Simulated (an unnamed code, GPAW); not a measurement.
# Ca3SnS (model structure): what the settings do to the optical spectrum

Settings are changed, step by step, from a base run on Ca3SnS (model structure). The cell was made here by substitution or stacking, whether or not such a phase is known. It was built so: All O replaced by S and Pb replaced by Sn in the Pm-3m structure of Ca3PbO. The cell is first relaxed with the unnamed code.

Program: GPAW 26.7.0. Level of theory: DFT, revPBE, plane-wave PAW (GPAW data sets), scalar-relativistic, RPA, optical limit. Results are calculated unless marked as measured.

**1. The starting structure**

It takes space group Pm-3m (No. 221, cubic). The conventional cell has a = 5.036 Å, b = 5.036 Å, c = 5.036 Å, α = 90.00°, β = 90.00°, γ = 90.00°. Nearest to Sn lie 12 Ca at 3.56 Å. Nearest to Ca lie 2 S at 2.52 Å. Nearest to S lie 6 Ca at 2.52 Å. All O replaced by S and Pb replaced by Sn in the Pm-3m structure of Ca3PbO. Farther neighbours and most contacts between anions are not listed.

**2. Relaxation**

The structure was built or cut out here, so it is relaxed before any spectrum is computed.

This step: DFT, revPBE, plane-wave PAW, default files, scalar-relativistic, relaxation (unnamed code).

input.yaml reads:

```yaml
crystal:
  lattice:
    - [5.03564, 0.0, 0.0]
    - [0.0, 5.03564, 0.0]
    - [0.0, 0.0, 5.03564]
  atoms:
    - { symbol: Sn, position: [0.0, 0.0, 0.0] }
    - { symbol: Ca, position: [0.5, 0.5, 0.0] }
    - { symbol: Ca, position: [0.5, 0.0, 0.5] }
    - { symbol: Ca, position: [0.0, 0.5, 0.5] }
    - { symbol: S, position: [0.5, 0.5, 0.5] }
kpoints:
  mp_grid: { grid: [5, 5, 5] }
scf:
  occupations: { method: fermi_dirac, width: 0.05 }
hamiltonian:
  xc: revpbe
output:
  forces: true
  stress: true
relax:
  f_tol: 0.02
  max_steps: 50
  cell: {}
```

Run with:

```bash
dft run input.yaml --threads 1 --pin off --max-ram 4096MiB --backend cpu --events-out ev --progress --plain --runs-dir out
```

Numbers of over 12 decimals in the logs are rounded to 6 here.

Output:

```text
Engine: dft, aarch64-unknown-linux-gnu
Pseudopotentials: kind: paw
Pseudopotential: Sn, paw, valence charge 14, recommended cutoff 420 eV (normal), Sn.paw
Pseudopotential: Ca, paw, valence charge 10, recommended cutoff 420 eV (normal), Ca.paw
Pseudopotential: S, paw, valence charge 6, recommended cutoff 420 eV (normal), S.paw
Functional definition: revPBE
  parameter kappa = 1.245
[...]
cell:  # Å, volume = 153.8272 Å³
    - [5.358103, 0, 0]
    - [0, 5.358103, 0]
    - [0, 0, 5.358103]
  atoms:
    - { symbol: Sn, position: [0, 0, 0] }
    - { symbol: Ca, position: [0.500000, 0.500000, 0] }
    - { symbol: Ca, position: [0.500000, 0, 0.500000] }
    - { symbol: Ca, position: [0, 0.500000, 0.500000] }
    - { symbol: S, position: [0.500000, 0.500000, 0.500000] }
[key lines of the parts left out:]
SCF converged after 6 iterations
Free energy (F): -12400.249742 eV
Fermi energy:    7.382749 eV
P = ⅓ Tr σ = 0.0315 GPa (0.315 kbar)
```

Elapsed: 11 s, on 1 thread of Arm Neoverse V2, shared host; peak memory 0.39 GiB.

Step by step:

| step | energy less that of the first step (eV) | largest force component (eV/Å) | pressure (GPa) | volume (Å³) |
| --- | --- | --- | --- | --- |
| 1 | 0.0000 | 0.0000 | 10.04 | 127.69 |
| 2 | -0.6645 | 0.0000 | 1.77 | 147.29 |
| 3 | -0.6975 | 0.0000 | 0.40 | 152.29 |
| 4 | -0.6994 | 0.0000 | 0.03 | 153.83 |
| 5* | -0.7014 | 0.0000 | 0.03 | 153.83 |

Relaxation steps marked * repeat the geometry before them on a plane-wave basis chosen anew for their cell, so energy and pressure can jump there.

Forces are held to the 48 operations that the run works with; a distortion that breaks them can't arise in this run.

| conventional cell, symmetrised | before | after | change |
| --- | --- | --- | --- |
| a (Å) | 5.036 | 5.358 | +6.4 % |
| b (Å) | 5.036 | 5.358 | +6.4 % |
| c (Å) | 5.036 | 5.358 | +6.4 % |
| volume (Å³/atom) | 25.54 | 30.77 | +20.5 % |

The relaxed structure:

```xyz
5
Lattice="5.3581 0.0000 0.0000 0.0000 5.3581 0.0000 0.0000 0.0000 5.3581" Properties=species:S:1:pos:R:3 pbc="T T T"
Sn    0.0000    0.0000    0.0000
Ca    2.6791    2.6791    0.0000
Ca    2.6791    0.0000    2.6791
Ca    0.0000    2.6791    2.6791
S     2.6791    2.6791    2.6791
```

The relaxation ends with a pressure of 0.03 GPa.

**3. Ground state**

The self-consistent density comes first; it also tells whether there is a gap, which decides the occupations and the need for a Drude term.

This step: DFT, revPBE, plane-wave PAW (GPAW data sets), scalar-relativistic, ground state (GPAW 26.7.0).

gs.py reads:

```python
from ase import Atoms
from ase.dft.bandgap import bandgap
from gpaw import GPAW, PW, FermiDirac

atoms = Atoms(['Sn', 'Ca', 'Ca', 'Ca', 'S'],
              cell=[[5.35810286, 0.00000000, 0.00000000],
                    [0.00000000, 5.35810286, 0.00000000],
                    [0.00000000, 0.00000000, 5.35810286]],
              scaled_positions=[[0.00000000, 1.00000000, 1.00000000],
                                [0.50000000, 0.50000000, 0.00000000],
                                [0.50000000, 0.00000000, 0.50000000],
                                [1.00000000, 0.50000000, 0.50000000],
                                [0.50000000, 0.50000000, 0.50000000]],
              pbc=[True, True, True])
atoms.calc = GPAW(mode=PW(500), xc='revPBE', kpts={'size': (4, 4, 4), 'gamma': True},
                  occupations=FermiDirac(0.05), maxiter=150, txt='gs.txt')
print('energy (eV)', atoms.get_potential_energy())
print('Fermi level (eV)', atoms.calc.get_fermi_level())
print('valence electrons', atoms.calc.get_number_of_electrons())
print('gap (eV)', bandgap(atoms.calc, output=None)[0])
print('direct gap (eV)', bandgap(atoms.calc, direct=True, output=None)[0])
atoms.calc.write('gs.gpw')
```

Run with:

```bash
OMP_NUM_THREADS=1 python gs.py
```

Output:

```text
__  _  _
 | _ |_)|_||  |
 |__||  | ||/\| - 26.7.0

Versions:
  Python: 3.12.14
  ASE:    3.29.0
  Numpy:  2.5.5
  Scipy:  1.18.1
  Libxc:  7.0.0

Input parameters:
  mode=PW(ecut=500.0),
  kpts=MonkhorstPack(size=(4, 4, 4), gamma=True),
  maxiter=150,
  occupations=Occupations(name='fermi-dirac', width=0.05, fixmagmom=False),
  xc=XC(name='revPBE')

Diagonalizing LCAO Hamiltonian
Converting LCAO to pw mode
[...]
|         17 |        -9.152 |     2.000 |
|         18 |        -1.558 |     2.000 |
[...]
|         26 |         5.362 |     0.688 |
|         27 |         5.959 |     0.000 |

Gap: 0.092 eV
Transition (v -> c):
  (s=0, k=0, n=24, [0.00, 0.00, 0.00]) -> (s=0, k=0, n=25, [0.00, 0.00, 0.00])
No difference between direct/indirect transitions

--- standard output ---
energy (eV) -18.551542
Fermi level (eV) 5.329516
valence electrons 50.0
gap (eV) 0.092470
direct gap (eV) 0.092470
[key lines of the parts left out:]
Converged in 12 steps
Free energy:     -18.553839
dipole moment: (-35.734320, -35.734320, -35.734320)  # |e|*Ang
```

Read-outs, printed or worked out from the files:

```
energy       : -18.55 eV
Fermi energy : 5.330 eV
electrons    : 50
```

The gap, 0.09 eV, is so small that the occupations stay smeared, and the carriers that the smearing makes get a Drude term.

**4. Bands for the response**

At the fixed density, many empty bands are solved on the mesh of the response, since the spectrum sums over them.

This step: DFT, revPBE, plane-wave PAW (GPAW data sets), scalar-relativistic, bands at fixed density (GPAW 26.7.0).

nscf.py reads:

```python
from ase.dft.bandgap import bandgap
from gpaw import GPAW, FermiDirac

calc = GPAW('gs.gpw').fixed_density(kpts={'size': (6, 6, 6), 'gamma': True}, nbands=81, convergence={'bands': 75},
                                    occupations=FermiDirac(0.05), txt='nscf.txt')
print('gap (eV)', bandgap(calc, output=None)[0])
print('direct gap (eV)', bandgap(calc, direct=True, output=None)[0])
print('top band over the Fermi level (eV)', min(calc.get_eigenvalues(kpt=k)[74] for k in range(len(calc.get_ibz_k_points()))) - calc.get_fermi_level())
calc.write('full.gpw', mode='all')
```

Run with:

```bash
OMP_NUM_THREADS=1 python nscf.py
```

Output:

```text
Diagonalizing LCAO Hamiltonian
Converting LCAO to pw mode
convergence criteria:
- Maximum integral of absolute [eigenst]ate change: 4e-08 eV^2 / valence electron
maximum number of iterations: 150

SCF iterations
|iter     |      energy | eigst |  dens |
|iter:   1||             | +3.50 |       |
|iter:   2||             | +2.27 |       |
|iter:   3||             | +1.30 |       |
[...]
|iter:  18||             | -7.06 |       |
|iter:  19||             | -7.36 |       |
|iter:  20||             | -7.75c|       |
SCF steps: 20
  __  _  _
 | _ |_)|_||  |
 |__||  | ||/\| - 26.7.0

Versions:
  Python: 3.12.14
  ASE:    3.29.0
  Numpy:  2.5.5
  Scipy:  1.18.1
  Libxc:  7.0.0

Input parameters:
  mode=PW(ecut=500.0),
  convergence={'bands': 75},
  gpts=array([28, 28, 28]),
  kpts=MonkhorstPack(size=(6, 6, 6), gamma=True),
  maxiter=150,
  nbands=81,
  occupations=Occupations(name='fermi-dirac', width=0.05, fixmagmom=False),
  parallel={},
  xc=XC(name='revPBE')

--- standard output ---
gap (eV) 0.092470
direct gap (eV) 0.092470
top band over the Fermi level (eV) 17.884481
```

**5. Dielectric function, RPA**

Local fields let the induced charge screen the field inside the cell, which as a rule lowers ε, most along directions where the density is uneven.

This step: DFT, revPBE, plane-wave PAW (GPAW data sets), scalar-relativistic, RPA, optical limit (GPAW 26.7.0).

df.py reads:

```python
from gpaw.response.df import DielectricFunction

df = DielectricFunction('full.gpw', frequencies={'type': 'nonlinear', 'domega0': 0.03, 'omega2': 8},
                        ecut=50,
                        eta=0.2,
                        nbands=75,
                        rate=0.1,
                        txt='df.txt')
for direction in ['x']:
    df.get_dielectric_function(xc='RPA', direction=direction, filename=f'df_{direction}.csv')
```

Run with:

```bash
OMP_NUM_THREADS=1 python df.py
```

Output:

```text
Using integrator: PointIntegrator
NonLinearFrequencyDescriptor(from 0.000 to 62.602 eV, 493 points)
Nonperiodic BCs:  [False False False]
Using integrator: PointIntegrator
NonLinearFrequencyDescriptor(from 0.000 to 62.602 eV, 493 points)
Nonperiodic BCs:  [False False False]
Using integrator: PointIntegrator

Calculating chi0 body with:
    Ground state adapter containing:
    Number of spins: 1
    Number of kpoints: 216
    Number of irreducible kpoints: 20
    Number of completely occupied states: 22
    Number of partially occupied states: 31

[...]
Integral kind: spectral function wings

Calculating drude chi0 with:
    Number of frequency points:493
    Plasma frequency decay rate: 0.1 eV

    Ground state adapter containing:
    Number of spins: 1
    Number of kpoints: 216
    Number of irreducible kpoints: 20
    Number of completely occupied states: 22
    Number of partially occupied states: 31

Symmetries of q_c:
    Direct symmetries (Uq -> q): 48
    Indirect symmetries (TUq -> q): 0
In total 48 allowed symmetries.

20 groups of equivalent kpoints. 90.740741% reduction.

Integral kind: intraband
Plasma frequency:
[[0.17+0.j 0.  +0.j 0.  +0.j]
 [0.  +0.j 0.17+0.j 0.  +0.j]
 [0.  +0.j 0.  +0.j 0.17+0.j]]
```

Read-outs, printed or worked out from the files:

```
centre of weight of the strongest loss peak in the window : 12.16 eV
```

Sum at mesh points, not converged in k. Table of Im ε, E ∥ x by photon energy; read off at these points:

| photon energy (eV) | Im ε, E ∥ x |
| --- | --- |
| 0.50 | 15.9 |
| 1.00 | 13.8 |
| 1.50 | 11.0 |
| 1.80 | 12.5 |
| 2.00 | 12.1 |
| 2.50 | 9.44 |
| 3.00 | 10.2 |
| 3.50 | 6.81 |
| 4.00 | 5.13 |
| 4.50 | 3.95 |
| 5.00 | 4.11 |
| 5.50 | 2.65 |
| 6.00 | 2.14 |
| 6.50 | 1.91 |
| 7.00 | 1.96 |
| 7.50 | 2.26 |
| 8.00 | 2.13 |
| 8.50 | 1.96 |
| 9.00 | 1.49 |
| 9.50 | 1.05 |
| 10.00 | 0.876 |
| 10.50 | 0.866 |
| 11.00 | 0.788 |
| 11.50 | 0.608 |
| 12.00 | 0.362 |
| 12.50 | 0.309 |
| 13.00 | 0.310 |
| 13.50 | 0.315 |
| 14.00 | 0.307 |
| 14.50 | 0.277 |
| 15.00 | 0.239 |
| 15.50 | 0.224 |
| 16.00 | 0.256 |
| 16.50 | 0.252 |
| 17.00 | 0.237 |
| 17.50 | 0.244 |

The Im ε, E ∥ x has a distinct peak at 1.80 eV. 

**6. Carrier damping, 0.01 eV**

The carriers' scattering rate is a typed number in the Drude term.

df.py: that of step 5 with these lines changed.

```diff
@@ -6,3 +6,3 @@
                         nbands=75,
-                        rate=0.1,
+                        rate=0.01,
                         txt='df.txt')
```

Run with:

```bash
OMP_NUM_THREADS=1 python df.py
```

Output:

```text
Using integrator: PointIntegrator
NonLinearFrequencyDescriptor(from 0.000 to 62.602 eV, 493 points)
Nonperiodic BCs:  [False False False]
Using integrator: PointIntegrator
NonLinearFrequencyDescriptor(from 0.000 to 62.602 eV, 493 points)
Nonperiodic BCs:  [False False False]
Using integrator: PointIntegrator

Calculating chi0 body with:
    Ground state adapter containing:
    Number of spins: 1
    Number of kpoints: 216
    Number of irreducible kpoints: 20
    Number of completely occupied states: 22
    Number of partially occupied states: 31

[...]
Integral kind: spectral function wings

Calculating drude chi0 with:
    Number of frequency points:493
    Plasma frequency decay rate: 0.01 eV

    Ground state adapter containing:
    Number of spins: 1
    Number of kpoints: 216
    Number of irreducible kpoints: 20
    Number of completely occupied states: 22
    Number of partially occupied states: 31

Symmetries of q_c:
    Direct symmetries (Uq -> q): 48
    Indirect symmetries (TUq -> q): 0
In total 48 allowed symmetries.

20 groups of equivalent kpoints. 90.740741% reduction.

Integral kind: intraband
Plasma frequency:
[[0.17+0.j 0.  +0.j 0.  +0.j]
 [0.  +0.j 0.17+0.j 0.  +0.j]
 [0.  +0.j 0.  +0.j 0.17+0.j]]
```

The runs together. Im ε against photon energy; read off at these points:

| photon energy (eV) | base run | carrier damping, 0.01 eV |
| --- | --- | --- |
| 0.50 | 15.9 | 15.8 |
| 1.00 | 13.8 | 13.8 |
| 1.50 | 11.0 | 11.0 |
| 1.80 | 12.5 | 12.5 |
| 2.00 | 12.1 | 12.1 |
| 2.50 | 9.44 | 9.44 |
| 3.00 | 10.2 | 10.2 |
| 3.50 | 6.81 | 6.81 |
| 4.00 | 5.13 | 5.13 |
| 4.50 | 3.95 | 3.95 |
| 5.00 | 4.11 | 4.11 |
| 5.50 | 2.65 | 2.65 |
| 6.00 | 2.14 | 2.14 |
| 6.50 | 1.91 | 1.91 |
| 7.00 | 1.96 | 1.96 |
| 7.50 | 2.26 | 2.26 |
| 8.00 | 2.13 | 2.13 |
| 8.50 | 1.96 | 1.96 |
| 9.00 | 1.49 | 1.49 |
| 9.50 | 1.05 | 1.05 |
| 10.00 | 0.876 | 0.876 |
| 10.50 | 0.866 | 0.866 |
| 11.00 | 0.788 | 0.788 |
| 11.50 | 0.608 | 0.608 |
| 12.00 | 0.362 | 0.362 |
| 12.50 | 0.309 | 0.309 |
| 13.00 | 0.310 | 0.310 |
| 13.50 | 0.315 | 0.315 |
| 14.00 | 0.307 | 0.307 |
| 14.50 | 0.277 | 0.277 |
| 15.00 | 0.239 | 0.239 |
| 15.50 | 0.224 | 0.224 |
| 16.00 | 0.256 | 0.256 |
| 16.50 | 0.252 | 0.252 |
| 17.00 | 0.237 | 0.237 |
| 17.50 | 0.244 | 0.244 |

The centre of weight of the strongest loss peak stays at 12.2 eV.

The Im ε (base run) has a distinct peak at 1.80 eV. 

**7. Broadening, 0.5 eV**

The broadening is typed; it stands in for lifetimes and for the finite mesh, and it sets peak heights.

df.py: that of step 6 with these lines changed.

```diff
@@ -4,5 +4,5 @@
                         ecut=50,
-                        eta=0.2,
+                        eta=0.5,
                         nbands=75,
-                        rate=0.01,
+                        rate=0.1,
                         txt='df.txt')
```

Run with:

```bash
OMP_NUM_THREADS=1 python df.py
```

Output:

```text
Using integrator: PointIntegrator
NonLinearFrequencyDescriptor(from 0.000 to 62.602 eV, 493 points)
Nonperiodic BCs:  [False False False]
Using integrator: PointIntegrator
NonLinearFrequencyDescriptor(from 0.000 to 62.602 eV, 493 points)
Nonperiodic BCs:  [False False False]
Using integrator: PointIntegrator

Calculating chi0 body with:
    Ground state adapter containing:
    Number of spins: 1
    Number of kpoints: 216
    Number of irreducible kpoints: 20
    Number of completely occupied states: 22
    Number of partially occupied states: 31

[...]
Integral kind: spectral function wings

Calculating drude chi0 with:
    Number of frequency points:493
    Plasma frequency decay rate: 0.1 eV

    Ground state adapter containing:
    Number of spins: 1
    Number of kpoints: 216
    Number of irreducible kpoints: 20
    Number of completely occupied states: 22
    Number of partially occupied states: 31

Symmetries of q_c:
    Direct symmetries (Uq -> q): 48
    Indirect symmetries (TUq -> q): 0
In total 48 allowed symmetries.

20 groups of equivalent kpoints. 90.740741% reduction.

Integral kind: intraband
Plasma frequency:
[[0.17+0.j 0.  +0.j 0.  +0.j]
 [0.  +0.j 0.17+0.j 0.  +0.j]
 [0.  +0.j 0.  +0.j 0.17+0.j]]
```

This step gave:

```
centre of weight of the strongest loss peak in the window : 12.14 eV
```

The runs together. Im ε against photon energy; read off at these points:

| photon energy (eV) | base run | broadening, 0.5 eV |
| --- | --- | --- |
| 0.50 | 15.9 | 11.9 |
| 1.00 | 13.8 | 11.0 |
| 1.50 | 11.0 | 10.2 |
| 1.80 | 12.5 | 10.3 |
| 2.00 | 12.1 | 10.2 |
| 2.50 | 9.44 | 9.20 |
| 3.00 | 10.2 | 8.48 |
| 3.50 | 6.81 | 6.69 |
| 4.00 | 5.13 | 5.16 |
| 4.50 | 3.95 | 4.23 |
| 5.00 | 4.11 | 3.72 |
| 5.50 | 2.65 | 2.91 |
| 6.00 | 2.14 | 2.35 |
| 6.50 | 1.91 | 2.11 |
| 7.00 | 1.96 | 2.05 |
| 7.50 | 2.26 | 2.13 |
| 8.00 | 2.13 | 2.05 |
| 8.50 | 1.96 | 1.83 |
| 9.00 | 1.49 | 1.50 |
| 9.50 | 1.05 | 1.18 |
| 10.00 | 0.876 | 0.990 |
| 10.50 | 0.866 | 0.893 |
| 11.00 | 0.788 | 0.795 |
| 11.50 | 0.608 | 0.635 |
| 12.00 | 0.362 | 0.473 |
| 12.50 | 0.309 | 0.393 |
| 13.00 | 0.310 | 0.365 |
| 13.50 | 0.315 | 0.350 |
| 14.00 | 0.307 | 0.332 |
| 14.50 | 0.277 | 0.306 |
| 15.00 | 0.239 | 0.277 |
| 15.50 | 0.224 | 0.263 |
| 16.00 | 0.256 | 0.267 |
| 16.50 | 0.252 | 0.267 |
| 17.00 | 0.237 | 0.258 |
| 17.50 | 0.244 | 0.253 |

The centre of weight of the strongest loss peak goes from 12.2 to 12.1 eV.

The Im ε (base run) has a distinct peak at 1.80 eV. 

**8. One more variant**

In this try the input is made faulty on purpose, to show what that does.

df.py: that of step 7 with these lines changed.

```diff
@@ -4,4 +4,4 @@
                         ecut=50,
-                        eta=0.5,
-                        nbands=75,
+                        eta=0.2,
+                        nbands=135,
                         rate=0.1,
```

Run with:

```bash
OMP_NUM_THREADS=1 python df.py
```

Output:

```text

--- standard output ---
[traceback left out]
AssertionError: (135, 81)
```

The run ended with an error.

The fault put into the input: more bands than the ground-state file holds.

The base run's input doesn't have this fault.

**9. The ladder**

Missteps, static runs and runs along another axis are left out of this table.

Results by setting:

| no. | run | centre of weight of the strongest loss peak in the window (eV) |
| --- | --- | --- |
| 1 | dielectric function, RPA | 12.16 |
| 2 | carrier damping, 0.01 eV | 12.16 |
| 3 | broadening, 0.5 eV | 12.14 |

**10. Summary of results**

```
centre of weight of the strongest loss peak in the window, first axis : 12.2 eV
```

In words: The centre of weight of the loss peak changes by under 1 % in “broadening, 0.5 eV” and “carrier damping, 0.01 eV”. The carriers' damping of 0.1 eV is typed, not computed; it shapes the response at the lowest energies. Spin-orbit coupling is left out although heavy atoms are present. The curves end at 18 eV, about where the summed bands run out. The cell grew by 20 % in the relaxation, which can come from the guessed start or, where layers or molecules are weakly bound, from the missing dispersion term; a larger cell lowers ε. The gap is so small that the smearing puts carriers across it; at a true gap they would be absent, and excitons are missing too. GPAW's carrier term has the form −ωp²/(ω + i·rate)², which damps like twice the rate and fails at low energy, so the curves leave the lowest energies out. In the base run the sum runs over mesh points 0.20 Å⁻¹ apart with no interpolation, so peaks are partly noise of the mesh, and the Drude plasma energy, a sum over the Fermi surface, isn't converged.

[Machine, clock and banner lines and Python warnings are left out of the logs.]

[Logs are printed without paths, hosts, clocks, repeated set-up lines and the standing remarks that a program may print on its own settings, such as how far it seeks lower states.]

[Hosts, paths, dates, database ids (printed as entryN), source tags and the programs' standing remarks are cut or masked in the printed files.]
